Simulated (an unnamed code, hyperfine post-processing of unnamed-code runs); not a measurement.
# A contact shift by hand: 7Li in Li2CoPO4F

A spin-polarised calculation (DFT, PBEsol+U, plane-wave PAW, default files (PAW set soft_2), collinear spin, scalar-relativistic; the unnamed code) with all Co moments parallel (S = 1.5 each) puts a spin density ρ↑ − ρ↓ of 0.001681 e/Å³, counted along the moments, at one Li nucleus (4 Co through links of 88 to 95° (4) and 139 to 142° (2)). Take g = 2, spin-only moments and Θ = 0 K (a pure Curie law); γ/2π of 7Li is 16.5483 MHz/T.

**Task.** Find the contact field, the hyperfine constant and the contact shift at 330 K and 290 K, supposing that the crystal is a paramagnet with these local moments at both.

1. A spin density ρ_s carries a moment density μB ρ_s, and the contact field is B_c = (2μ₀/3) μB ρ_s. For 1 e/Å³ that is 7.769 T, so B_c = 0.01306 T.

2. With H = A S·I summed over the ions, A = γB_c/(2πS) = 16.5483 × 0.01306 / 1.5 = 0.144 MHz.

3. In a field B0 the paramagnet reaches only a fraction of saturation, M/M_sat = g μB (S + 1) B0 / [3 k_B (T − Θ)]. At 330 K this is 3.3925e-03 per tesla, or 0.797 % at 2.35 T.

4. The shift is that fraction of B_c over B0, so B0 drops out: δ = 0.01306 × 3.3925e-03 × 10⁶ = 44 ppm at 330 K.

5. At 290 K it scales by (330 − Θ)/(290 − Θ) = 1.138, to 50 ppm.

6. The sign says that the spin at the nucleus is parallel to the Co moments, as where half-filled orbitals delocalise onto the site. Over this level and the 2 others of the session's ladder with the same moment and an open gap (any hybrids aside), the field runs from 8.7e-4 to 0.0216 T. Spin flips in this cell gave a rough Θ of -41 K, not relied on, which would scale the first shift by 0.89. Orbital and pseudocontact parts are not included.

Cost of the run (unnamed code, SCF and fields at the nuclei, PBEsol+U, spin-polarised, Li2CoPO4F, 18 atoms, k-mesh 5×5×4, cutoff 420 eV): 73 s of wall time on 4 threads of Intel Xeon Platinum 8559C (Emerald Rapids), shared host.

[Hosts, paths, dates, database ids (printed as entryN), source tags and the programs' standing remarks are cut or masked in the printed files.]
